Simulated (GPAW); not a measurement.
# Monolayer MgCl2: surface electronic structure, part 2 of 4

How far below the vacuum do the levels of monolayer MgCl2 lie, and where along the normal do they sit?

GPAW 26.7.0; DFT, PBEsol, PAW datasets of GPAW, plane waves, scalar-relativistic.

So far. Step 2 (The crystal that the slab is cut from): At this level the gap is 4.78 eV on the k-mesh of the self-consistent run, which can miss the band edges.

## (3) Relaxation

System of this step: MgCl2. The cell holds 3 atoms: 2 Cl and 1 Mg. Cell: a = 3.933 Å, b = 3.933 Å, c = 17.662 Å, α = 90.0°, β = 90.0°, γ = 90.0°. It derives from MgCl2. How the cell was made: sheets cut from a layered crystal; 1 sheet. Regions: L1, 1 atom (1 Cl); L2, 1 atom (1 Mg); L3, 1 atom (1 Cl). Vacuum lies along c.

Levels and vacuum steps follow bond lengths, so the atoms are relaxed first.

File run.py:

```python
import json
import numpy as np
from ase import Atoms
from ase.parallel import paropen
from gpaw import GPAW, PW, FermiDirac, Mixer, MixerDif, setup_paths
from ase.constraints import FixAtoms
from ase.optimize import BFGS

setup_paths.insert(0, '.')
atoms = Atoms(['Cl', 'Mg', 'Cl'],
              cell=[[3.933483, 0.0, 0.0], [0.0, 3.933483, 0.0], [0.0, 0.0, 17.661943]],
              scaled_positions=[[0.0, 0.5, 0.575358], [0.5, 0.5, 0.5], [0.5, 0.0, 0.424642]],
              pbc=(True, True, True))
params = dict(mode=PW(420),
              xc='PBEsol',
              kpts={'size': (6, 6, 1), 'gamma': True},
              occupations=FermiDirac(0.02),
              nbands=-8,
              maxiter=200,
              txt='gs.txt',
              mixer=Mixer(0.05, 8, 80))
atoms.calc = calc = GPAW(**params)
opt = BFGS(atoms, trajectory='relax.traj', logfile='relax.log')
done = opt.run(fmax=0.03, steps=45)
atoms.get_potential_energy()
ef = calc.get_fermi_level()
nk, ns = len(calc.get_ibz_k_points()), calc.get_number_of_spins()
out = dict(free=atoms.get_potential_energy(force_consistent=True), ef=ef, nel=calc.get_number_of_electrons(), cell=atoms.cell[:], frac=atoms.get_scaled_positions(wrap=False),
           eig=[[calc.get_eigenvalues(k, s) for k in range(nk)] for s in range(ns)], forces=atoms.get_forces(apply_constraint=False), done=bool(done))
out['v'] = calc.get_electrostatic_potential().mean(axis=(0, 1))
with paropen('out.json', 'w') as f:
    json.dump(out, f, default=lambda a: a.tolist())
```

Run with:

```console
$ gpaw-setup -f PBEsol Cl > setup.log
$ gpaw-setup -f PBEsol Mg > setup.log
$ OMP_NUM_THREADS=1 mpirun -n 4 gpaw python run.py > run.log
```

Numbers of over 12 decimals in the logs are rounded to 6 here.

The program printed:

```text
__  _  _
 | _ |_)|_||  |
 |__||  | ||/\| - 26.7.0

units:  Angstrom and eV
cores:  4
OpenMP: True

Versions:

Paths:

Git-hashes:

OMP_NUM_THREADS: 1

Environment variables:
  GPAW_CPUPY:          False
  GPAW_DEBUG:          False
  GPAW_MPI_BACKEND:    cgpaw
  GPAW_MPI_OPTIONS:    None
  GPAW_NO_C_EXTENSION: False
  GPAW_NO_GPU_MPI:     False
  GPAW_TRACE:          False
  GPAW_USE_GPUS:       False

Input parameters:
  mode=PW(ecut=420.0),
  kpts=MonkhorstPack(size=(6, 6, 1), gamma=True),
  maxiter=200,
  mixer=Pulay(name='pulay', nmaxold=8, beta=0.05, weight=80, sigma=0.015, g_ss=None),
  nbands=-8,
  occupations=Occupations(name='fermi-dirac', width=0.02, fixmagmom=False),
  xc=XC(name='PBEsol')

Diagonalizing LCAO Hamiltonian
Converting LCAO to pw mode
   .---------.
  /|         |
 * |         |
 | |         |
 | |         |
 | |         |
 | |         |
 | |         |
 | |         |
 | |         |
 |Cl         |
 | |         |
 | |   Mg    |
 | |         |
 | |         |
 | |  Cl     |
 | |         |
 | |         |
 | |         |
 | |         |
 | |         |
 | |         |
 | .---------.
 |/         /
 *---------*

Atoms  # Å, Bohr magnetons
|   | symbol |        x |        y |         z |    initial magnetic moments |
|---|--------|----------|----------|-----------|-----------------------------|
| 0 |     Cl | 0.000000 | 1.966741 | 10.161940 | ( 0.0000,  0.0000,  0.0000) |
| 1 |     Mg | 1.966741 | 1.966741 |  8.830972 | ( 0.0000,  0.0000,  0.0000) |
| 2 |     Cl | 1.966741 | 0.000000 |  7.500003 | ( 0.0000,  0.0000,  0.0000) |

Unit cell  # Å
| periodic |        x |        y |         z |   lengths |    angles |
|----------|----------|----------|-----------|-----------|-----------|
|      yes | 3.933483 | 0.000000 |  0.000000 |  3.933483 | 90.000000 |
|      yes | 0.000000 | 3.933483 |  0.000000 |  3.933483 | 90.000000 |
|      yes | 0.000000 | 0.000000 | 17.661943 | 17.661943 | 90.000000 |

Number of symmetries: 8
Symmetry operations  # r_c * U_cc + t_c -> r_c
|   | kind |            matrix            |
|---|------|------------------------------|
| 0 |  E   |  1, 0, 0,  0, 1, 0,  0, 0, 1 |
| 1 |  σ   |  1, 0, 0,  0,-1, 0,  0, 0, 1 |
| 2 |  C2  |  0, 1, 0,  1, 0, 0,  0, 0,-1 |
| 3 |  S4  |  0, 1, 0, -1, 0, 0,  0, 0,-1 |
| 4 |  S4  |  0,-1, 0,  1, 0, 0,  0, 0,-1 |
| 5 |  C2  |  0,-1, 0, -1, 0, 0,  0, 0,-1 |
| 6 |  σ   | -1, 0, 0,  0, 1, 0,  0, 0, 1 |
| 7 |  C2  | -1, 0, 0,  0,-1, 0,  0, 0, 1 |

BZ-sampling:
  Number of BZ points: 36
  Number of IBZ points: 10

  Monkhorst-Pack size: [6, 6, 1]
  Monkhorst-Pack shift: [0.083333, 0.083333, 0.0]

K-points  # in reciprocal-cell coordinates
|   |                                coordinates |     weight |
|---|--------------------------------------------|------------|
| 0 | (  0.00000000,   0.00000000,   0.00000000) | 0.02777778 |
| 1 | (  0.16666667,   0.00000000,   0.00000000) | 0.11111111 |
| 2 | (  0.16666667,   0.16666667,   0.00000000) | 0.11111111 |
| 3 | (  0.33333333,   0.00000000,   0.00000000) | 0.11111111 |
| 4 | (  0.33333333,   0.16666667,   0.00000000) | 0.22222222 |
| 5 | (  0.33333333,   0.33333333,   0.00000000) | 0.11111111 |
| 6 | (  0.50000000,   0.00000000,   0.00000000) | 0.05555556 |
| 7 | (  0.50000000,   0.16666667,   0.00000000) | 0.11111111 |
| 8 | (  0.50000000,   0.33333333,   0.00000000) | 0.11111111 |
| 9 | (  0.50000000,   0.50000000,   0.00000000) | 0.02777778 |

Plane wave coefficients: 5379
Cutoff: 420.0 eV

Spin-components: 1 (collinear spins)
Bands:           20
Projectors:      15
Spin-degeneracy: 2
Datatype:        complex128

  Storage: CPU
  Wave functions: 17_212_800 bytes (4_303_200 per core)
  Projectors: 18_934_080 bytes (4_733_520 per core)

Parallelization:
  kpt:    2
  domain: 2
  band:   1

Density:
  Valence electrons: 24.0
  Components: 1
  Grid points: [20 20 84]
  Charge: 0.0  # |e|

Potential:
  Grid points: [20 20 84]

species:
  Cl:
    name:    Chlorine
    Z:       17.0
    valence: 7
    core:    10
    charge:  0.0  # [|e|]
    compensation charges:
      type: gauss
      rc: 0.25  # [Å]
      lmax: 2
    cutoffs:
      filter: 1.40  # [Å]
      core: 1.49  # [Å]
    projectors
    | kind |    occ | energy [eV] | rcut [Å] |
    |------|--------|-------------|----------|
    |   3s |  2.000 |     -20.615 |    0.794 |
    |   3p |  5.000 |      -8.561 |    0.794 |
    |    s |        |       6.597 |    0.794 |
    |    p |        |      18.651 |    0.794 |
    |    d |        |       0.000 |    0.794 |

    Using partial waves for Cl as LCAO basis

  Mg:
    name:    Magnesium
    Z:       12.0
    valence: 10
    core:    2
    charge:  0.0  # [|e|]
    compensation charges:
      type: gauss
      rc: 0.33  # [Å]
      lmax: 2
    cutoffs:
      filter: 1.86  # [Å]
      core: 0.54  # [Å]
    projectors
    | kind |    occ | energy [eV] | rcut [Å] |
    |------|--------|-------------|----------|
    |   2s |  2.000 |     -79.588 |    1.090 |
    |   3s |  2.000 |      -4.679 |    1.090 |
    |   2p |  6.000 |     -46.550 |    1.085 |
    |   3p |  0.000 |      -1.306 |    1.085 |
    |    d |        |       0.000 |    1.037 |

    Using partial waves for Mg as LCAO basis

Reference energy: -30509.893710  # eV

eigensolver:
  PPCG
  Converge bands: occupied
  niter=2

density mixing:
  Pulay-Mixer
  Linear mixing parameters: 0.05
  Old densities: 8
  Fourier metric: weight=80, sigma=0.015

occupation numbers:
  Fermi-Dirac:
    width: 0.0200  # eV

poisson solver:
  ecut: 3360.0  # eV

xc functional:
  name: PBEsol with 2 nearest neighbor stencil

Initialization done in: 2.121 s

convergence criteria:
- Maximum [total energy] change in last 3 cyles: 0.0005 eV / valence electron
- Maximum integral of absolute [dens]ity change: 0.0001 electrons / valence electron
- Maximum integral of absolute [eigenst]ate change: 4e-08 eV^2 / valence electron
maximum number of iterations: 200

SCF iterations
|iter     |     time |      energy | eigst |  dens |
|---------|----------|-------------|-------|-------|
|iter:   1|       0s |  -11.233810 | -0.27 |       |
|iter:   2|       0s |  -11.174118 | -1.37 | -1.21 |
|iter:   3|       0s |  -10.899427 | -1.37 | -1.24 |
|iter:   4|       1s |  -10.891705 | -1.95 | -1.54 |
|iter:   5|       1s |  -10.904280 | -2.19 | -1.64 |
|iter:   6|       1s |  -10.901535 | -2.77 | -2.23 |
|iter:   7|       2s |  -10.899276c| -3.25 | -2.36 |
|iter:   8|       2s |  -10.899215c| -4.20 | -2.97 |
|iter:   9|       2s |  -10.899245c| -4.55 | -2.97 |
|iter:  10|       3s |  -10.899192c| -4.85 | -3.24 |
[...]
| band index |      eig [eV] | occ [0-2] |
|------------|---------------|-----------|
[...]
|        ... |               |           |
[...]
Gap: 5.213 eV
Transition (v -> c):
  (s=0, k=6, n=11, [0.50, 0.00, 0.00]) -> (s=0, k=0, n=12, [0.00, 0.00, 0.00])
Direct/indirect transitions are different
Direct gap: 5.297 eV
Transition at: (s=0, k=0, n=11, [0.00, 0.00, 0.00])

Forces  # eV/Ang
|       x |       y |        z |
|---------|---------|----------|
| 0.00000 | 0.00000 | -0.10299 |  # Cl   0
| 0.00000 | 0.00000 |  0.00000 |  # Mg   1
| 0.00000 | 0.00000 |  0.10299 |  # Cl   2

Force computation time: 0.038  # s
   .---------.
  /|         |
 * |         |
[...]
|Cl         |
[...]
| |   Mg    |
[...]
| |  Cl     |
[...]
| .---------.
 |/         /
 *---------*

Atoms  # Å, Bohr magnetons
|   | symbol |        x |        y |         z |    initial magnetic moments |
|---|--------|----------|----------|-----------|-----------------------------|
| 0 |     Cl | 0.000000 | 1.966741 | 10.040845 | ( 0.0000,  0.0000,  0.0000) |
| 1 |     Mg | 1.966741 | 1.966741 |  8.830972 | ( 0.0000,  0.0000,  0.0000) |
| 2 |     Cl | 1.966741 | 0.000000 |  7.621098 | ( 0.0000,  0.0000,  0.0000) |

Unit cell  # Å
| periodic |        x |        y |         z |   lengths |    angles |
|----------|----------|----------|-----------|-----------|-----------|
|      yes | 3.933483 | 0.000000 |  0.000000 |  3.933483 | 90.000000 |
|      yes | 0.000000 | 3.933483 |  0.000000 |  3.933483 | 90.000000 |
|      yes | 0.000000 | 0.000000 | 17.661943 | 17.661943 | 90.000000 |

Initialization done in: 0.113 s

convergence criteria:
- Maximum [total energy] change in last 3 cyles: 0.0005 eV / valence electron
- Maximum integral of absolute [dens]ity change: 0.0001 electrons / valence electron
- Maximum integral of absolute [eigenst]ate change: 4e-08 eV^2 / valence electron
maximum number of iterations: 200

SCF iterations
|iter     |     time |      energy | eigst |  dens |
|---------|----------|-------------|-------|-------|
|iter:   1|       8s |  -11.113524 | -1.51 |       |
|iter:   2|       8s |  -11.068808 | -3.07 | -1.66 |
|iter:   3|       8s |  -10.870430 | -1.69 | -1.72 |
|iter:   4|       9s |  -10.870703 | -3.03 | -2.09 |
|iter:   5|       9s |  -10.856457 | -3.59 | -2.11 |
|iter:   6|       9s |  -10.852059 | -2.72 | -2.16 |
|iter:   7|      10s |  -10.848899c| -3.18 | -2.35 |
|iter:   8|      10s |  -10.849254c| -4.53 | -2.92 |
|iter:   9|      10s |  -10.848910c| -4.79 | -2.80 |
|iter:  10|      10s |  -10.848806c| -4.56 | -3.09 |
|iter:  11|      11s |  -10.848807c| -6.30 | -3.67 |
|iter:  12|      11s |  -10.848802c| -6.45 | -3.71 |
|iter:  13|      11s |  -10.848802c| -7.28 | -4.43c|
|iter:  14|      12s |  -10.848802c| -8.46c| -4.61c|

Converged in 14 steps
SCF loop duration: 4.261 s (0.304 s/step)
Energy contributions relative to reference atoms: (reference = -30509.893710)

Energy contributions:
  Kinetic:          13.392186
  Coulomb:         -12.383303
  Zero:             -0.051221
  External:          0.000000
  Xc:              -11.806465
  Entropy:          -0.000000
  Spinorbit:         0.000000
  ----------------------------
  Free energy:     -10.848802
  Extrapolated:    -10.848802

dipole moment: (-14.729953, -14.729953, -0.000000)  # |e|*Ang

Fermi level: -3.494
Eigenvalues  # (at kpt = [0.000, 0.000, 0.000])
| band index |      eig [eV] | occ [0-2] |
|------------|---------------|-----------|
[...]
|        ... |               |           |
[...]
Gap: 5.540 eV
Transition (v -> c):
  (s=0, k=6, n=11, [0.50, 0.00, 0.00]) -> (s=0, k=0, n=12, [0.00, 0.00, 0.00])
Direct/indirect transitions are different
Direct gap: 5.580 eV
Transition at: (s=0, k=0, n=11, [0.00, 0.00, 0.00])

Forces  # eV/Ang
|        x |       y |        z |
|----------|---------|----------|
| -0.00000 | 0.00000 |  0.53041 |  # Cl   0
|  0.00000 | 0.00000 |  0.00000 |  # Mg   1
|  0.00000 | 0.00000 | -0.53041 |  # Cl   2

Force computation time: 0.038  # s
   .---------.
  /|         |
 * |         |
[...]
|Cl         |
[...]
| |   Mg    |
 | |         |
 | |         |
 | |  Cl     |
 | |         |
 | |         |
 | |         |
 | |         |
 | |         |
 | |         |
 | .---------.
 |/         /
 *---------*

Atoms  # Å, Bohr magnetons
|   | symbol |         x |         y |         z |    initial magnetic moments |
|---|--------|-----------|-----------|-----------|-----------------------------|
| 0 |     Cl | -0.000000 |  1.966741 | 10.141033 | ( 0.0000,  0.0000,  0.0000) |
| 1 |     Mg |  1.966741 |  1.966741 |  8.830972 | ( 0.0000,  0.0000,  0.0000) |
| 2 |     Cl |  1.966741 | -0.000000 |  7.520910 | ( 0.0000,  0.0000,  0.0000) |

Unit cell  # Å
| periodic |        x |        y |         z |   lengths |    angles |
|----------|----------|----------|-----------|-----------|-----------|
|      yes | 3.933483 | 0.000000 |  0.000000 |  3.933483 | 90.000000 |
|      yes | 0.000000 | 3.933483 |  0.000000 |  3.933483 | 90.000000 |
|      yes | 0.000000 | 0.000000 | 17.661943 | 17.661943 | 90.000000 |

Initialization done in: 0.112 s

convergence criteria:
- Maximum [total energy] change in last 3 cyles: 0.0005 eV / valence electron
- Maximum integral of absolute [dens]ity change: 0.0001 electrons / valence electron
- Maximum integral of absolute [eigenst]ate change: 4e-08 eV^2 / valence electron
maximum number of iterations: 200

SCF iterations
|iter     |     time |      energy | eigst |  dens |
|---------|----------|-------------|-------|-------|
|iter:   1|      12s |  -11.081345 | -1.52 |       |
|iter:   2|      12s |  -11.051377 | -3.10 | -1.74 |
|iter:   3|      13s |  -10.916392 | -1.78 | -1.79 |
|iter:   4|      13s |  -10.916330 | -3.20 | -2.16 |
|iter:   5|      13s |  -10.905861c| -3.43 | -2.19 |
|iter:   6|      14s |  -10.902571 | -2.99 | -2.24 |
|iter:   7|      14s |  -10.901635c| -3.52 | -2.50 |
|iter:   8|      14s |  -10.901353c| -4.69 | -2.83 |
|iter:   9|      15s |  -10.901273c| -5.30 | -3.04 |
|iter:  10|      15s |  -10.901249c| -5.64 | -3.29 |
|iter:  11|      15s |  -10.901248c| -6.35 | -3.95 |
|iter:  12|      15s |  -10.901248c| -7.07 | -4.04c|
|iter:  13|      16s |  -10.901248c| -7.54c| -4.75c|

Converged in 13 steps
SCF loop duration: 3.776 s (0.290 s/step)
Energy contributions relative to reference atoms: (reference = -30509.893710)

Energy contributions:
  Kinetic:           9.031871
  Coulomb:          -8.949033
  Zero:             -0.047939
  External:          0.000000
  Xc:              -10.936146
  Entropy:          -0.000000
  Spinorbit:         0.000000
  ----------------------------
  Free energy:     -10.901248
  Extrapolated:    -10.901248

dipole moment: (-14.731410, -14.731410, 0.000048)  # |e|*Ang

Fermi level: -3.494
Eigenvalues  # (at kpt = [0.000, 0.000, 0.000])
| band index |      eig [eV] | occ [0-2] |
|------------|---------------|-----------|
[...]
|        ... |               |           |
[...]
|         12 |        -0.603 |     0.000 |
|         13 |         0.547 |     0.000 |
|         14 |         1.917 |     0.000 |
|         15 |         1.997 |     0.000 |
|         16 |         2.746 |     0.000 |
|         17 |         3.355 |     0.000 |
|         18 |         3.926 |     0.000 |
|         19 |         4.887 |     0.000 |

Gap: 5.269 eV
Transition (v -> c):
  (s=0, k=6, n=11, [0.50, 0.00, 0.00]) -> (s=0, k=0, n=12, [0.00, 0.00, 0.00])
Direct/indirect transitions are different
Direct gap: 5.347 eV
Transition at: (s=0, k=0, n=11, [0.00, 0.00, 0.00])

Forces  # eV/Ang
|        x |       y |        z |
|----------|---------|----------|
| -0.00000 | 0.00000 |  0.00246 |  # Cl   0
|  0.00000 | 0.00000 |  0.00000 |  # Mg   1
|  0.00000 | 0.00000 | -0.00246 |  # Cl   2

Force computation time: 0.037  # s
```

Wall time 20 s (4 MPI ranks of Intel Xeon Platinum 8488C (Sapphire Rapids), shared host).

The steps of the relaxation:

```
step  energy less that of the first step (eV)  largest force (eV/Å)
   1                                   0.0000                0.1017
   2                                  -0.0003                0.1030
   3                                   0.0504                0.5304
   4                                  -0.0021                0.0025
```

The atoms that moved most (Å):

```
atom     dx     dy      dz  length
 Cl3  0.000  0.000   0.021   0.021
 Cl1  0.000  0.000  -0.021   0.021
```

Final coordinates:

```xyz
3
Lattice="3.9335 0.0000 0.0000 0.0000 3.9335 0.0000 0.0000 0.0000 17.6619" Properties=species:S:1:pos:R:3
Cl    0.0000    1.9667   10.1410
Mg    1.9667    1.9667    8.8310
Cl    1.9667    0.0000    7.5209
```

This step gave:

```
free energy                                                         : -10.90 eV
Fermi energy                                                        : -3.494 eV
gap on the k-mesh                                                   : 5.269 eV
ionisation potential, upper face                                    : 8.048 eV
upper vacuum level less the lowest empty level (Kohn–Sham affinity) : 2.779 eV
ionisation potential, lower face                                    : 8.048 eV
```

The relaxation ends 0.7 meV an atom lower, with a reported largest force of 0.0025 eV/Å.

(Continued in part 3 of 4.)

[Logs are printed without paths, hosts, clocks, repeated set-up lines and the standing remarks that a program may print on its own settings, such as how far it seeks lower states.]

[Hosts, paths, dates, database ids (printed as entryN), source tags and the programs' standing remarks are cut or masked in the printed files.]

[Maps of the electrostatic potential energy from the unnamed code leave out the sawtooth potential of an applied field or a dipole correction, so their vacuum need not be flat; work functions include it.]
